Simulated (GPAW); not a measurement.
# Calculated records

```
! title: Optical response of KMgF3
! method: DFT, PBE, plane-wave PAW (GPAW data sets), scalar-relativistic, RPA, optical limit (and 1 further level or step)
! program: GPAW 26.7.0
! settings of one run: response mesh 8×8×8, line width 0.15 eV, local field cutoff 50 eV, cutoff 500 eV, RPA kernel
! cost: 2 runs, 3.5 min in all on 1 thread of Arm Neoverse V1, shared host (the runs of this entry)
! notes: In this version of GPAW the matrix elements of the optical limit are incomplete, which can lower ε − 1 by up to a tenth where first-row anions or d states rule, and shift it by more in d metals. Excitons and phonon-assisted transitions are missing; PBE gaps are as a rule too small, which pulls the onset down and ε∞ up. Distinct maxima of Im ε, read by a parabola through the highest points, lie at 9.08 eV (0.78), 11.48 eV (2.3) and 12.93 eV (1.3).
! electronic dielectric constant ε∞, mean over x, y and z (by symmetry where fewer were run) (RPA): 2.00
! main peak of Im epsilon, first axis: 11.5 eV
CELL_PARAMETERS angstrom
3.98590 0.00000 0.00000
0.00000 3.98590 0.00000
0.00000 0.00000 3.98590
ATOMIC_POSITIONS crystal
K 0.50000 0.50000 0.50000
Mg 0.00000 0.00000 0.00000
F 0.00000 0.00000 0.50000
F 0.00000 0.50000 0.00000
F 0.50000 0.00000 0.00000
```

[Machine, clock and banner lines and Python warnings are left out of the logs.]

[Logs are printed without paths, hosts, clocks, repeated set-up lines and the standing remarks that a program may print on its own settings, such as how far it seeks lower states.]

[Hosts, paths, dates, database ids (printed as entryN), source tags and the programs' standing remarks are cut or masked in the printed files.]
